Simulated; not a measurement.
## TiO2: band edges, effective masses and transport

Aim: where do the bands of TiO2 have their extrema, how heavy are electrons and holes, and what Seebeck coefficient follows?

Calculated with an electronic-structure code; DFT PBEsol, scalar-relativistic, plane waves, PAW; PAW set soft_1.

### 1. Set-up

It takes space group Pa-3 (No. 205, cubic). The conventional cell has a = 4.902 Å, b = 4.902 Å, c = 4.902 Å, α = 90.00°, β = 90.00°, γ = 90.00°. Nearest to Ti lie 6 O at 2.00 Å. Nearest to O lie 3 Ti at 2.00 Å. Farther neighbours and most contacts between anions are not listed.

### 2. A first look on a coarse mesh

A cheap first run: it tells metal from semiconductor and sets the mesh and the occupations of what follows.

Contents of input.yaml:

```yaml
crystal:
  lattice:
    - [4.901934, 0.0, 0.0]
    - [0.0, 4.901934, 0.0]
    - [0.0, 0.0, 4.901934]
  atoms:
    - { symbol: Ti, position: [0.5, 0.5, 0.0] }
    - { symbol: Ti, position: [0.5, 0.0, 0.5] }
    - { symbol: Ti, position: [0.0, 0.5, 0.5] }
    - { symbol: Ti, position: [0.0, 0.0, 0.0] }
    - { symbol: O, position: [0.159131, 0.840869, 0.340869] }
    - { symbol: O, position: [0.840869, 0.340869, 0.159131] }
    - { symbol: O, position: [0.340869, 0.159131, 0.840869] }
    - { symbol: O, position: [0.659131, 0.659131, 0.659131] }
    - { symbol: O, position: [0.840869, 0.159131, 0.659131] }
    - { symbol: O, position: [0.159131, 0.659131, 0.840869] }
    - { symbol: O, position: [0.659131, 0.840869, 0.159131] }
    - { symbol: O, position: [0.340869, 0.340869, 0.340869] }
kpoints:
  mp_grid: { grid: [4, 4, 4] }
hamiltonian:
  xc: pbesol
  pseudopotentials: { kind: paw, paw: { folder: soft_1 }, xc_functional: pbe }
scf:
  occupations: { method: gaussian, width: 0.1 }
output:
  forces: true
  stress: true
  eigenvalues: true
basis:
  ecutwfc: 600.0
```

Command:

```console
dft run input.yaml --threads 8 --pin off --max-ram 16384MiB --backend cpu --events-out ev --progress --plain --runs-dir out
```

Numbers of over 12 decimals in the logs are rounded to 6 here.

What it wrote:

```text
Engine: dft, aarch64-unknown-linux-gnu
Pseudopotentials: kind: paw
Pseudopotential: Ti, paw, valence charge 12, recommended cutoff 420 eV (normal), soft_1/Ti.paw
Pseudopotential: O, paw, valence charge 6, recommended cutoff 420 eV (normal), soft_1/O.paw
Functional definition: PBEsol
  exchange = pbesol_x
  correlation = pbesol_c
Crystal: 12 atoms, lattice volume = 117.788 Å³
Basis set: ecut = 600 eV, 3887 PW (Γ), exchange–correlation on 80×80×80 points (8 copies of the dense FFT grid, shifted against one another)
Bands: 60, of which v1, the nominal top of the filled ones, is band 48 counted from 1 (47 counted from 0)
Symmetry: 24 space group operations
Space group: Pa-3 (ITA 205), of the structure as read, at distance tolerance 4.9e-5 Å
k-points: 11 of 64
Non-local potential: Ti, projectors of the file, l = 0: 3, l = 1: 2, l = 2: 3, l = 3: 1
Non-local potential: O, projectors of the file, l = 0: 2, l = 1: 2, l = 2: 1
PAW form: soft (Blöchl's): semilocal exchange-correlation on the pseudo side does not see the compensation charge
PAW frozen core: Ti, regenerated for the run's functional, and the local potential with it (the file was generated under x = pbe(κ = 0.804, μ = 0.219515), c = pbe(β = 0.066725))
PAW frozen core: O, regenerated for the run's functional, and the local potential with it (the file was generated under x = pbe(κ = 0.804, μ = 0.219515), c = pbe(β = 0.066725))
PAW one-centre angular grid: Ti, 590 points (default); XC on 64 Gauss nodes
PAW one-centre angular grid: O, 110 points (default); XC on 64 Gauss nodes
Initial density: superposition of atomic densities (chi_scale 0.1, normalization cell, long waves kept (reshape's long-wave potential 0.00 eV rms))
Initial wavefunctions: pseudopotential atomic-orbital guess
Functional: x = pbesol(κ = 0.804, μ = 0.123457), c = pbesol(β = 0.046)
SCF iter   1: F=—  HF=-14396.741157 eV  |F-HF|=—  |Δ(HF+E_count)|=         —  Δρ=5.71e-2  dr2=3.34e0  ethr=3.10e-3  ⟨swp⟩=4.5  Hψ=2019  notcnv=0
preconditioner: auto → Resta (q_TF=auto, 2.637 Å⁻¹)  ε∞=9.8  [insulator: Δε(μ)=1.726 eV  Ē_g=9.231 eV  σ=0.100 eV  W_gap=1.00  n_scr=32 (ndim 8)  ℏωp=27.4 eV  f_vac=0.000  D(μ)=0.00/eV (n_scr^D=0)  ε∞_Penn≈9.8]
SCF iter   2: F=—  HF=-14396.758968 eV  |F-HF|=—  |Δ(HF+E_count)|=   1.78e-2  Δρ=3.29e-2  dr2=9.96e-1  ethr=3.10e-3  ⟨swp⟩=2.0  Hψ=848  notcnv=0  defer=43
SCF iter   3: F=—  HF=-14396.778168 eV  |F-HF|=—  |Δ(HF+E_count)|=   1.92e-2  Δρ=5.49e-3  dr2=2.84e-2  ethr=1.04e-3  ⟨swp⟩=2.5  Hψ=983  notcnv=0  defer=43
SCF iter   4: F=—  HF=-14396.784425 eV  |F-HF|=—  |Δ(HF+E_count)|=   6.26e-3  Δρ=1.25e-3  dr2=1.54e-3  ethr=2.96e-5  ⟨swp⟩=2.5  Hψ=986  notcnv=0  defer=21
automatic band count: iteration 4 solves 58 bands in place of 60: the levels show a gap, and the empty bands left out lie too high to hold charge; the band table lists the bands solved (type scf.n_extra_bands for more)
SCF iter   5: F=—  HF=-14396.785111 eV  |F-HF|=—  |Δ(HF+E_count)|=   6.85e-4  Δρ=2.27e-4  dr2=4.83e-5  ethr=1.60e-6  ⟨swp⟩=2.0  Hψ=852  notcnv=0  defer=21
SCF iter   6: F=—  HF=-14396.784978 eV  |F-HF|=—  |Δ(HF+E_count)|=   1.32e-4  Δρ=4.50e-5  dr2=2.42e-6  ethr=5.03e-8  ⟨swp⟩=2.0  Hψ=988  notcnv=0  defer=21
SCF iter   7: F=—  HF=-14396.784979 eV  |F-HF|=—  |Δ(HF+E_count)|=   4.91e-7  Δρ=1.10e-5  dr2=1.29e-7  ethr=2.52e-9  ⟨swp⟩=2.0  Hψ=875  notcnv=0  defer=21
SCF iter   8: F=-14396.784979 eV  HF=-14396.784979 eV  |F-HF|=8.31e-9  |Δ(HF+E_count)|=   1.70e-8  Δρ=3.60e-6  dr2=1.46e-8  ethr=1.04e-10  ⟨swp⟩=9.5  Hψ=2208  notcnv=0
SCF 1 converged in 8 iterations: F = -14396.784979 eV  dr2 = 1.46e-8
  greatest PAW one-centre occupation: 0.999 electrons in one spin orbital (limit 2), on the Ti atom at site 3 (counted from 0), in its partial waves of l = 0
SCF converged after 8 iterations
Free energy (F): -14396.784979 eV
Harris-Foulkes:  -14396.784979 eV  (|F-HF|=8.31e-9)
Internal energy: -14396.784979 eV  (E = F + TS)
E sigma→0 (E₀):  -14396.784979 eV
Fermi energy:    10.926783 eV
--- Per-component energies (eV) ---
  E_band       = -684.951842
  E_kinetic    = 2448.270913
  E_local      = -5599.671517  (includes V_loc(G=0)·N_el)
  E_nonlocal   = 652.197017
  E_hartree    = 2069.810684
  E_xc         = -1027.395468
  E_vxc        = -1306.920105  (∫ρ·V_xc dr)
  E_paw        = -5310.644443  (= ΣΔE_a)
  E_vpaw       = -1018.446371  (= ΣTr[D̂ρ^β])
  E_aug_tail   = 0.001470  (compensation charges beyond the density's cutoff)
  E_ewald      = -7630.193476
  E_core_change = 0.839841  (= ΣΔE_core)
  E_smearing   = -0.000000  (= −TS)
  E_closure    = 0.000000  (closes the sum)
  Σ components = -14396.784979   (vs F -14396.784979, Δ=0.00e0)
--- Forces (eV/Å), atoms counted from 1 ---
  atom   1  Ti     0.00000000    -0.00000000    -0.00000000
  atom   2  Ti     0.00000000    -0.00000000    -0.00000000
  atom   3  Ti     0.00000000    -0.00000000    -0.00000000
  atom   4  Ti     0.00000000    -0.00000000     0.00000000
  atom   5  O      0.02278771    -0.02278771    -0.02278771
  atom   6  O     -0.02278771    -0.02278771     0.02278771
  atom   7  O     -0.02278771     0.02278771    -0.02278771
  atom   8  O      0.02278771     0.02278771     0.02278771
  atom   9  O     -0.02278771     0.02278771     0.02278771
  atom  10  O      0.02278771     0.02278771    -0.02278771
  atom  11  O      0.02278771    -0.02278771     0.02278771
  atom  12  O     -0.02278771    -0.02278771    -0.02278771
  max |Σ_I F_I| component: 4.16e-17 eV/Å
--- Stress (GPa, compression-positive) ---
       -8.750495      -0.000000       0.000000
       -0.000000      -8.750495       0.000000
        0.000000       0.000000      -8.750495
  P = ⅓ Tr σ = -8.7505 GPa (-87.505 kbar)
--- Band table (eV; the first three rows and the last of 11) ---
  k-point 0: bands = [... 44 lower, 9.6796, 10.2299, 10.2299, 10.2299, 11.9240, 11.9240, 11.9240, 12.1905, ... 6 higher]
  k-point 1: bands = [... 44 lower, 9.2409, 10.0001, 10.0304, 10.0451, 12.2066, 12.2125, 12.2198, 12.2808, ... 6 higher]
  k-point 2: bands = [... 44 lower, 9.4678, 9.4678, 9.9640, 9.9640, 12.3444, 12.3444, 12.4870, 12.4870, ... 6 higher]
  k-point 10: bands = [... 44 lower, 8.9144, 8.9144, 8.9144, 8.9144, 11.6257, 11.6257, 11.6257, 11.6257, ... 6 higher]
```

Wall time 1 s (8 threads of Arm Neoverse V2, shared host); peak memory 0.84 GiB; 6.8 s of CPU time.

Reading the cycles: dr2 is the Hartree energy of the density residual (eV), the measure of convergence; HF is the Harris–Foulkes estimate of the energy, which meets the free energy F at convergence.

A gap read on the k-mesh alone can miss the band edges.

This step gave:

```
free energy                         : -14396.7850 eV
pressure                            : -8.750 GPa
energy per atom                     : -1199.7321 eV
volume per atom                     : 9.816 Å³/atom
VBM k                               : 0, 0, 0
CBM k                               : -0.5, -0.5, -0.5
gap on the ground-state mesh        : 1.396 eV
direct gap on the ground-state mesh : 1.694 eV
```

The cell starts stretched (-8.8 GPa), and the mesh shows a gap of 1.40 eV.

### 3. Rough relaxation

The start is far from rest, so a rough relaxation on the coarse mesh comes first.

input.yaml, as its differences from that of step 2:

```diff
@@ -31 +31,6 @@
   ecutwfc: 600.0
+relax:
+  adjacent_minimum: "off"
+  f_tol: 0.05
+  max_steps: 80
+  cell: { stress_tol: 0.5 }
```

What it wrote:

```text
[...]
Crystal: 12 atoms, lattice volume = 117.788 Å³
Basis set: ecut = 600 eV, 3887 PW (Γ), exchange–correlation on 80×80×80 points (8 copies of the dense FFT grid, shifted against one another)
Bands: 60, of which v1, the nominal top of the filled ones, is band 48 counted from 1 (47 counted from 0)
Symmetry: 24 space group operations
[...]
k-points: 11 of 64
[...]
SCF iter   1: F=—  HF=-14396.741157 eV  |F-HF|=—  |Δ(HF+E_count)|=         —  Δρ=5.71e-2  dr2=3.34e0  ethr=3.10e-3  ⟨swp⟩=4.5  Hψ=2019  notcnv=0
[...]
SCF iter   8: F=-14396.784979 eV  HF=-14396.784979 eV  |F-HF|=7.36e-9  |Δ(HF+E_count)|=   1.51e-8  Δρ=3.59e-6  dr2=1.44e-8  ethr=1.04e-10  ⟨swp⟩=8.5  Hψ=2214  notcnv=0
SCF 1 converged in 8 iterations: F = -14396.784979 eV  dr2 = 1.44e-8
[...]
relax step   1: F+E_penalty+E_count = -14396.78497883 eV  Δ(F+E_penalty+E_count) = +0.000e0 eV  max|allowed force component| = 2.279e-2 eV/Å  Δτ_max = 0.0000 Å  P = -8.751 GPa  Ω = 117.788 Å³  (8 SCF iters, dr2 threshold 1.00e-7 eV, accepted)
Crystal: 12 atoms, lattice volume = 114.601 Å³
[...]
iter 1 solved again at ethr=3.57e-5 eV; its pass at ethr=3.10e-3 eV (dr2=3.42e-2 eV) is discarded
[...]
SCF iter   6: F=-14396.895028 eV  HF=-14396.895028 eV  |F-HF|=5.21e-9  |Δ(HF+E_count)|=   5.27e-8  Δρ=4.03e-6  dr2=1.83e-8  ethr=2.76e-10  ⟨swp⟩=2.1  Hψ=2231  notcnv=0
SCF 2 converged in 6 iterations: F = -14396.895028 eV  dr2 = 1.83e-8
[...]
relax step   2: F+E_penalty+E_count = -14396.89502756 eV  Δ(F+E_penalty+E_count) = -1.100e-1 eV  max|allowed force component| = 9.407e-3 eV/Å  Δτ_max = 0.0015 Å  P = -2.136 GPa  Ω = 114.601 Å³  energy of the carried Pulay correction = +4.676e-4 eV  (6 SCF iters, dr2 threshold 1.20e-6 eV, accepted)
Crystal: 12 atoms, lattice volume = 113.618 Å³
Basis set: ecut = 600 eV, 3791 PW (Γ), exchange–correlation on 80×80×80 points (8 copies of the dense FFT grid, shifted against one another)
[...]
SCF iter   6: F=-14396.901462 eV  HF=-14396.901462 eV  |F-HF|=2.80e-10  |Δ(HF+E_count)|=   6.34e-9  Δρ=1.41e-6  dr2=2.18e-9  ethr=2.47e-11  ⟨swp⟩=1.0  Hψ=1628  notcnv=0
SCF 3 converged in 6 iterations: F = -14396.901462 eV  dr2 = 2.18e-9
[...]
relax step   3: F+E_penalty+E_count = -14396.90146202 eV  Δ(F+E_penalty+E_count) = -6.434e-3 eV  max|allowed force component| = 9.298e-4 eV/Å  Δτ_max = 0.0012 Å  P = +0.131 GPa  Ω = 113.618 Å³  energy of the carried Pulay correction = +6.144e-4 eV  (6 SCF iters, dr2 threshold 1.20e-6 eV, accepted)
[...]
SCF iter   7: F=-14396.900891 eV  HF=-14396.900891 eV  |F-HF|=0.00e0  |Δ(HF+E_count)|=  3.64e-12  Δρ=9.80e-9  dr2=9.21e-14  ethr=1.00e-12  ⟨swp⟩=1.0  Hψ=1364  notcnv=0
SCF 4 converged in 7 iterations: F = -14396.900891 eV  dr2 = 9.21e-14
relax step   4: F+E_penalty+E_count = -14396.90089103 eV  Δ(F+E_penalty+E_count) = +5.710e-4 eV  max|allowed force component| = 9.272e-4 eV/Å  Δτ_max = 0.0000 Å  P = +0.128 GPa  Ω = 113.618 Å³  stress off target by 1.28e-1 GPa  SCF on the basis re-selected at this cell (its energy is not comparable with the rows above)  (7 SCF iters)
basis re-selected at this cell: Δ(F+E_penalty+E_count) = +5.710e-4 eV, ΔP = -0.003 GPa vs the last step (what re-selecting the basis moved, of the pressure what is left beyond the Pulay correction that the steps carried, after the strain that the cell walked since its last selection, with what the two solves' SCF thresholds leave and, on support functions, any second-order correction that the steps lacked; it is no m [...]
SCF converged after 7 iterations
Free energy (F): -14396.900891 eV
[...]
Internal energy: -14396.900891 eV  (E = F + TS)
E sigma→0 (E₀):  -14396.900891 eV
Fermi energy:    11.532271 eV
[...]
--- Forces (eV/Å), atoms counted from 1 ---
  atom   1  Ti    -0.00000000    -0.00000000    -0.00000000
  atom   2  Ti    -0.00000000    -0.00000000    -0.00000000
  atom   3  Ti    -0.00000000    -0.00000000    -0.00000000
  atom   4  Ti    -0.00000000    -0.00000000    -0.00000000
  atom   5  O      0.00092715    -0.00092715    -0.00092715
  atom   6  O     -0.00092715    -0.00092715     0.00092715
  atom   7  O     -0.00092715     0.00092715    -0.00092715
  atom   8  O      0.00092715     0.00092715     0.00092715
  atom   9  O     -0.00092715     0.00092715     0.00092715
  atom  10  O      0.00092715     0.00092715    -0.00092715
  atom  11  O      0.00092715    -0.00092715     0.00092715
  atom  12  O     -0.00092715    -0.00092715    -0.00092715
  max |Σ_I F_I| component: 8.24e-18 eV/Å
--- Stress (GPa, compression-positive) ---
        0.128267      -0.000000      -0.000000
       -0.000000       0.128267       0.000000
       -0.000000       0.000000       0.128267
  P = ⅓ Tr σ = 0.1283 GPa (1.283 kbar)
--- Band table (eV; the first three rows and the last of 11) ---
  k-point 0: bands = [... 44 lower, 10.2198, 10.8109, 10.8109, 10.8109, 12.5851, 12.5851, 12.5851, 12.8634, ... 8 higher]
  k-point 1: bands = [... 44 lower, 9.7735, 10.5760, 10.6004, 10.6195, 12.8886, 12.8893, 12.9004, 12.9606, ... 8 higher]
  k-point 2: bands = [... 44 lower, 10.0259, 10.0259, 10.5348, 10.5348, 13.0314, 13.0314, 13.1869, 13.1869, ... 8 higher]
  k-point 10: bands = [... 44 lower, 9.4567, 9.4567, 9.4567, 9.4567, 12.2556, 12.2556, 12.2556, 12.2556, ... 8 higher]
--- Relaxed structure (3 steps of the walk, 3 accepted, 1 SCFs on fresh bases) ---
  F+E_penalty+E_count = -14396.90089103 eV   max|allowed force component| = 9.272e-4 eV/Å   (the final SCF, on the basis selected at the relaxed cell)
  cell:  # Å, volume = 113.6181 Å³
    - [4.843387, 0, 0]
    - [0, 4.843387, 0.0]
    - [0, 0.0, 4.843387]
  atoms:
    - { symbol: Ti, position: [0.5, 0.5, 0] }
    - { symbol: Ti, position: [0.5, 0, 0.5] }
    - { symbol: Ti, position: [0, 0.5, 0.5] }
    - { symbol: Ti, position: [0, 0, 0] }
    - { symbol: O, position: [0.159094, 0.840906, 0.340906] }
    - { symbol: O, position: [0.840906, 0.340906, 0.159094] }
    - { symbol: O, position: [0.340906, 0.159094, 0.840906] }
    - { symbol: O, position: [0.659094, 0.659094, 0.659094] }
    - { symbol: O, position: [0.840906, 0.159094, 0.659094] }
    - { symbol: O, position: [0.159094, 0.659094, 0.840906] }
    - { symbol: O, position: [0.659094, 0.840906, 0.159094] }
    - { symbol: O, position: [0.340906, 0.340906, 0.340906] }
```

The job ended after 4.3 s (8 threads; peak memory 0.86 GiB).

The steps of the relaxation:

```
step  energy less that of the first step (eV)  largest force component (eV/Å)  pressure (GPa)  volume (Å³)
   1                                   0.0000                          0.0228           -8.75       117.79
   2                                  -0.1100                          0.0094           -2.14       114.60
   3                                  -0.1165                          0.0009            0.13       113.62
  4*                                  -0.1159                          0.0009            0.13       113.62
```

Relaxation steps marked * repeat the geometry before them on a plane-wave basis chosen anew for their cell, so energy and pressure can jump there.

The run keeps the 24 symmetry operations that it works with, so distortions that break them were not tested.

```
conventional cell, symmetrised  before  after  change
                         a (Å)   4.902  4.843  -1.2 %
                         b (Å)   4.902  4.843  -1.2 %
                         c (Å)   4.902  4.843  -1.2 %
              volume (Å³/atom)    9.82   9.47  -3.5 %
```

Numbers from this step:

```yaml
free_energy: -14396.9009 eV
pressure: 0.1283 GPa
energy_per_atom: -1199.7417 eV
volume_per_atom: 9.468 Å³/atom
gap_on_the_ground_state_mesh: 1.445 eV
direct_gap_on_the_ground_state_mesh: 1.774 eV
```

The relaxation ends with a largest force component of 9.3e-4 eV/Å and a pressure of 0.13 GPa.

[end of part 1 of 4]

[Launcher and loader lines and one remark on files are left out of these logs.]

[Logs are printed without paths, hosts, clocks, repeated set-up lines and the standing remarks that a program may print on its own settings, such as how far it seeks lower states.]

[Hosts, paths, dates, database ids (printed as entryN), source tags and the programs' standing remarks are cut or masked in the printed files.]
